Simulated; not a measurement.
## TiAl (P-6m2): heat capacity C_V against temperature, fitted and tested on a withheld row

System: TiAl (P-6m2), 1 Ti and 1 Al in the cell. Cell as run: a = 2.846, b = 2.846, c = 4.621 Å, angles 90.0, 90.0, 120.0°, 2 atoms. From the study “TiAl (P-6m2): from the cell to its phonons”.

Method: DFT PBEsol, scalar-relativistic, plane waves, PAW. Settings shared by all rows: cutoff 420 eV, 18×18×8 k-mesh, 6×6×4 q-mesh, Methfessel-Paxton occupations, smearing width 0.15 eV. The phonon runs are without spin polarisation, although the cell has an odd electron count. These are harmonic frequencies at zero temperature: anharmonic shifts, linewidths and thermal expansion are left out.

Harmonic thermodynamic functions per atom, from the density of states. Interpolated from a 6×6×4 q mesh.

Computed values, one withheld:

```tsv
temperature (K)	heat capacity C_V (J/mol-atom/K)
0	0.00
50	3.88
100	12.57
200	20.41
300	22.74
400	23.66
500	24.11
600	24.36
700	24.51
800	24.61
900	24.68
1000	?
```

Q: Fit the rows given and predict the heat capacity C_V at temperature = 1000 K.

**Law.** At high temperature the harmonic heat capacity approaches 3R as C_V = 3R (1 − Θ²/20T² + b/T⁴), a parabola in 1/T², with Θ the second-moment Debye temperature. Only rows above 0.85 × 3R are used. In symbols, C_V = c0 + c1 w + c2 w², w = 10⁴/T², with heat capacity C_V in J/mol-atom/K.

**Fit.** Least squares on 7 rows gives c0 = 24.9409, c1 = -21.3425 and c2 = 13.7998.

```tsv
temperature (K)	w	computed	fit	computed − fit
300	0.11111	22.74	22.740	0.000
400	0.0625	23.66	23.661	-0.001
500	0.04	24.11	24.109	0.001
600	0.027778	24.36	24.359	0.001
700	0.020408	24.51	24.511	-0.001
800	0.015625	24.61	24.611	-0.001
900	0.012346	24.68	24.680	0.000
```

The intercept, 24.94, stands against 3R = 24.94 J/(mol K). From the linear term, Θ = √(−20 × 10⁴ c1 / c0) = 414 K.

**Prediction.** At temperature = 1000 K, w = 0.01, so the law predicts 24.729 J/mol-atom/K. The computed value is 24.73 J/mol-atom/K, within one unit of its last digit of the prediction. The row lies beyond the fitted rows, so this is an extrapolation. The miss is of the size of the rounding of the printed values.

Run time: 11 min on 4 threads of Arm Neoverse V2, shared host (DFPT phonons, PBEsol, TiAl, 2 atoms, k-mesh 18×18×8, cutoff 420 eV, q-mesh 6×6×4).

[Logs are printed without paths, hosts, clocks, repeated set-up lines and the standing remarks that a program may print on its own settings, such as how far it seeks lower states.]

[Hosts, paths, dates, database ids (printed as entryN), source tags and the programs' standing remarks are cut or masked in the printed files.]
